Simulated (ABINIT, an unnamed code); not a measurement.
# How the form of the self-energy moves the gap of CaO2 (I4/mmm), part 2 of 2

Aim: compare treatments of exchange, screening and correlation for the gap of CaO2 (I4/mmm).

ABINIT 10.8.3; PBEsol and many-body steps on it, plane waves. Known limits of the many-body steps: not at the basis limit; coarse k mesh.

So far. Step 5 (G0W0, Hybertsen-Louie plasmon pole): Against G0W0 in ABINIT (4×4×4 mesh, 34 bands, screening to 114.3 eV, Godby-Needs plasmon pole), the gap moves by +0.377 eV. Step 6 (G0W0, von der Linden-Horsch plasmon pole): Against G0W0 in ABINIT (4×4×4 mesh, 34 bands, screening to 114.3 eV, Godby-Needs plasmon pole), the gap moves by +0.109 eV.

### 7. One-shot Hartree-Fock

This step: one-shot Hartree-Fock on PBEsol, plane waves, norm-conserving pseudopotentials.

run.abi reads:

```
acell 3*1.0 Angstrom
rprim 
  -1.640122151100 1.640122151100 3.357568460000
  1.640122151100 -1.640122151100 3.357568460000
  1.640122151100 1.640122151100 -3.357568460000
ntypat 2
znucl 20 8
natom 3
typat 1 2 2
xred 
  0.500000000000 0.500000000000 0.000000000000
  0.887950980000 0.887950980000 0.000000000000
  0.112049020000 0.112049020000 0.000000000000
pp_dirpath "pseudos"
pseudos "Ca.upf, O.upf"
ecut 36
ngkpt 4 4 4
nshiftk 1
shiftk 0 0 0
kptopt 1
chksymbreak 0
istwfk *1
occopt 1
irdwfk 1
optdriver 4
nband 15
gwcalctyp 5
ecutsigx 36
symsigma 1
nkptgw 3
kptgw 
  0.5000000000 0.5000000000 0.5000000000
  -0.2500000000 -0.2500000000 0.2500000000
  0.0000000000 0.0000000000 0.0000000000
bdgw 
  10 13
  10 13
  10 13
ixc_sigma 40
fftgw 31
indata_prefix "in"
outdata_prefix "out"
tmpdata_prefix "tmp"
```

The run is started by

```
$ OMP_NUM_THREADS=1 mpirun -n 4 abinit run.abi > log
```

Output:

```text
.Version 10.8.3 of ABINIT. v10.8.2 released Aug 2026.

 Symmetries : space group I4/m m m (#139); Bravais tI (body-center tetrag.)
[... echo of the input left out ...]
== DATASET  1 ==================================================================
-   mpi_nproc: 4, omp_nthreads: 1 (-1 if OMP is not activated)

--- !DatasetInfo
iteration_state: {dtset: 1, }
dimensions: {natom: 3, nkpt: 13, mband: 15, nsppol: 1, nspinor: 1, nspden: 1, mpw: 2540, }
cutoff_energies: {ecut:  36.0, pawecutdg:  -1.0, }
[...]
Band     E0 <VxcDFT>   SigX SigC(E0)      Z dSigC/dE  Sig(E)    E-E0       E
[...]
12   8.788 -13.094  -6.455   0.000   1.000   0.000  -6.455   6.639  15.428
       13   9.572 -20.399 -12.835   0.000   1.000   0.000 -12.835   7.565  17.137

== END DATASET(S) ==============================================================
================================================================================

 -outvars: echo values of variables after computation  --------
           etotal      0.0000000000E+00
            nband          15
             nkpt          13
          spgroup         139
 [... the other variables as echoed above ...]

 Calculation completed.
```

Numbers from this step:

* quasiparticle gap on the points computed: 14.91 eV
* starting gap on the mesh: 2.935 eV
* k of the valence top: 0.5, 0.5, 0.5
* k of the conduction bottom: 0.5, 0.5, 0.5
* least direct quasiparticle gap on the computed points: 14.91 eV

Against G0W0 in ABINIT (4×4×4 mesh, 34 bands, screening to 114.3 eV, Godby-Needs plasmon pole), the gap moves by +9.105 eV.

### 8. Screening, 4×4×4 mesh, 34 bands, screening to 114.3 eV

This step: RPA screening on PBEsol, plane waves, norm-conserving pseudopotentials.

Changes to run.abi since step 7:

```diff
@@ -24,18 +24,14 @@
 irdwfk 1
-optdriver 4
-nband 15
-gwcalctyp 5
-ecutsigx 36
-symsigma 1
-nkptgw 3
-kptgw 
-  0.5000000000 0.5000000000 0.5000000000
-  -0.2500000000 -0.2500000000 0.2500000000
-  0.0000000000 0.0000000000 0.0000000000
-bdgw 
-  10 13
-  10 13
-  10 13
-ixc_sigma 40
-fftgw 31
+optdriver 3
+nband 34
+ecuteps 4.2
+inclvkb 2
+awtr 1
+symchi 1
+gwcalctyp 2
+nfreqre 16
+freqremax 40 eV
+nfreqim 8
+spmeth 1
+nomegasf 120
 indata_prefix "in"
```

Output:

```text
.Version 10.8.3 of ABINIT. v10.8.2 released Aug 2026.

 Symmetries : space group I4/m m m (#139); Bravais tI (body-center tetrag.)
[... echo of the input left out ...]
== DATASET  1 ==================================================================
-   mpi_nproc: 4, omp_nthreads: 1 (-1 if OMP is not activated)

--- !DatasetInfo
iteration_state: {dtset: 1, }
dimensions: {natom: 3, nkpt: 13, mband: 34, nsppol: 1, nspinor: 1, nspden: 1, mpw: 2540, }
cutoff_energies: {ecut:  36.0, pawecutdg:  -1.0, }
electrons: {nelect:   2.20000000E+01, charge:   0.00000000E+00, occopt:   1.00000000E+00, tsmear:   1.00000000E-02, }

 SCREENING: Calculation of the susceptibility and dielectric matrices

 Based on a program developped by R.W. Godby, V. Olevano, G. Onida, and L. Reining.
 Incorporated in ABINIT by V. Olevano, G.-M. Rignanese, and M. Torrent.
.Using double precision arithmetic ; gwpc =  8

[... cell and pseudopotentials left out ...]
--------------------------------------------------------------------------------

 ==== K-mesh for the wavefunctions ====
 Number of points in the irreducible wedge :    13
[... list of points left out ...]
 Together with 16 symmetry operations and time-reversal symmetry
 yields    64 points in the full Brillouin Zone.

 ==== Q-mesh for the screening function ====
 Number of points in the irreducible wedge :    13
[... list of points left out ...]
 Together with 16 symmetry operations and time-reversal symmetry
 yields    64 points in the full Brillouin Zone.

 setmesh: FFT mesh size selected  =    72x   72x   72
          total number of points  =       373248

 vcoul_init : cutoff-mode = AUXILIARY_FUNCTION
 q-points for optical limit:   1
     1)      0.000010    0.000020    0.000030

- screening: taking advantage of time-reversal symmetry
- Maximum band index for partially occupied states nbvw = 11
- Remaining bands to be divided among processors   nbcw = 23
- Number of bands treated by each node ~5

 Number of electrons calculated from density =   22.0000; Expected =   22.0000
 average of density, n =  0.090238
 r_s =    1.3831
 omega_plasma =   28.9768 [eV]

 calculating chi0 at frequencies [eV] :
  1    0.000000E+00    0.000000E+00
  2    2.666667E+00    0.000000E+00
  3    5.333333E+00    0.000000E+00
[...]
23    0.000000E+00    7.379880E+01
 24    0.000000E+00    1.039095E+02

--------------------------------------------------------------------------------
  q-point number  1        q = ( 0.000000, 0.000000, 0.000000) [r.l.u.]
--------------------------------------------------------------------------------
[... chi0 elements left out ...]
  [... further frequencies ...]

 No. of calculated frequencies >  15, stop printing
 For q-point:  0.000010 0.000020 0.000030
  dielectric constant =   3.3328
  dielectric constant without local fields =   3.6005

  Average fulfillment of the sum rule on Im[epsilon] for q-point    1 :     32.21  [%]
[... wings left out ...]
  q-point number  2        q = ( 0.250000, 0.000000, 0.000000) [r.l.u.]
--------------------------------------------------------------------------------
[... chi0 elements left out ...]
  [... further frequencies ...]

 No. of calculated frequencies >  15, stop printing
  Average fulfillment of the sum rule on Im[epsilon] for q-point    2 :     52.86  [%]

 [... 11 further q-points ...]
```

This step gave:

```yaml
eps_infinity_with_local_fields_on_this_mesh_along_the_program_s_q_direction: 3.333
the_same_without_local_fields: 3.600
plasma_frequency: 28.98 eV
plane_waves_in_the_screening_matrix: 105
```

### 9. G0W0, contour deformation

This step: G0W0 on PBEsol, plane waves, norm-conserving pseudopotentials.

Changes to run.abi since step 8:

```diff
@@ -24,14 +24,18 @@
 irdwfk 1
-optdriver 3
+optdriver 4
 nband 34
+gwcalctyp 2
+ecutsigx 36
+symsigma 1
+nkptgw 3
+kptgw 
+  0.5000000000 0.5000000000 0.5000000000
+  -0.2500000000 -0.2500000000 0.2500000000
+  0.0000000000 0.0000000000 0.0000000000
+bdgw 
+  10 13
+  10 13
+  10 13
 ecuteps 4.2
-inclvkb 2
-awtr 1
-symchi 1
-gwcalctyp 2
-nfreqre 16
-freqremax 40 eV
-nfreqim 8
-spmeth 1
-nomegasf 120
+irdscr 1
 indata_prefix "in"
```

Output:

```text
.Version 10.8.3 of ABINIT. v10.8.2 released Aug 2026.

 Symmetries : space group I4/m m m (#139); Bravais tI (body-center tetrag.)
[... echo of the input left out ...]
== DATASET  1 ==================================================================
-   mpi_nproc: 4, omp_nthreads: 1 (-1 if OMP is not activated)

--- !DatasetInfo
iteration_state: {dtset: 1, }
dimensions: {natom: 3, nkpt: 13, mband: 34, nsppol: 1, nspinor: 1, nspden: 1, mpw: 2540, }
cutoff_energies: {ecut:  36.0, pawecutdg:  -1.0, }
[...]
Band     E0 <VxcDFT>   SigX SigC(E0)      Z dSigC/dE  Sig(E)    E-E0       E
[...]
13   9.572 -20.399 -12.835  -4.031   0.698  -0.432 -17.933   2.467  12.039
       13   0.000   0.000   0.000  -0.014   0.000   0.000  -0.010  -0.010  -0.010

== END DATASET(S) ==============================================================
================================================================================

 -outvars: echo values of variables after computation  --------
           etotal      0.0000000000E+00
            nband          34
             nkpt          13
          spgroup         139
 [... the other variables as echoed above ...]

 Calculation completed.
```

Numbers from this step:

| Quantity | Value |
| --- | --- |
| G0W0 gap on the points computed | 5.644 eV |
| starting gap on the mesh | 2.935 eV |
| k of the valence top | 0.5, 0.5, 0.5 |
| k of the conduction bottom | 0.5, 0.5, 0.5 |
| least direct G0W0 gap on the computed points | 5.644 eV |

Against G0W0 in ABINIT (4×4×4 mesh, 34 bands, screening to 114.3 eV, Godby-Needs plasmon pole), the gap moves by −0.163 eV.

### 10. The runs together

```csv
run,mesh,bands,screening cutoff (eV),DFT gap (eV),gap on the mesh (eV),direct (eV),ε∞ used
"G0W0, Godby-Needs plasmon pole",4×4×4,34,114.3,2.935,5.807,5.807,3.33
"G0W0, Hybertsen-Louie plasmon pole",4×4×4,34,114.3,2.935,6.184,6.184,3.33
"G0W0, von der Linden-Horsch plasmon pole",4×4×4,34,114.3,2.935,5.916,5.916,3.33
one-shot Hartree-Fock,4×4×4,-,-,2.935,14.912,14.912,-
"G0W0, contour deformation",4×4×4,34,114.3,2.935,5.644,5.644,3.33
```

### 11. Results

- G0W0, Godby-Needs plasmon pole: 5.807 eV
- G0W0, Hybertsen-Louie plasmon pole: 6.184 eV
- G0W0, von der Linden-Horsch plasmon pole: 5.916 eV
- one-shot Hartree-Fock: 14.912 eV
- G0W0, contour deformation: 5.644 eV
- known limits: not at the basis limit; coarse k mesh

In words: G0W0, Hybertsen-Louie plasmon pole: +0.377 eV against G0W0, Godby-Needs plasmon pole. G0W0, von der Linden-Horsch plasmon pole: +0.109 eV against G0W0, Godby-Needs plasmon pole. One-shot Hartree-Fock: +9.105 eV against G0W0, Godby-Needs plasmon pole. G0W0, contour deformation: −0.163 eV against G0W0, Godby-Needs plasmon pole. Bare exchange alone opens the gap to 14.91 eV; against G0W0, correlation takes back 9.11 eV. Bands and cutoff are finite, so the gap is not at the basis limit. The miss can reach some tenths of an eV and take either sign; the mesh is an error of its own. In the G0W0 runs levels were corrected at 3 k points alone, so a gap called «on the mesh» is the least over those, and an edge elsewhere would be missed. A denser mesh or path gives a starting gap of 2.76 eV: the GW mesh misses a band edge, so its gaps are not the fundamental one. The 4×4×4 mesh is coarse for this cell, which bears on the long-range parts of exchange and screening.

[Paths, hosts, dates, memory and timing lines, banners, echoed tables and standing remarks are left out of the program output.]

[Logs are printed without paths, hosts, clocks, repeated set-up lines and the standing remarks that a program may print on its own settings, such as how far it seeks lower states.]

[Runs of the session that timed out or met a known fault of the program may be left out.]

[Hosts, paths, dates, database ids (printed as entryN), source tags and the programs' standing remarks are cut or masked in the printed files.]

[G0W0 gaps are taken among the corrected bands and points alone; a level outside them can change the order at an edge.]

[Where the unnamed code stands beside ABINIT at settings called matched, ABINIT's density can come from a denser mesh and the files from another edition; pairs whose starting gaps differed by over 0.03 eV were left out, so agreement reads better than it is.]
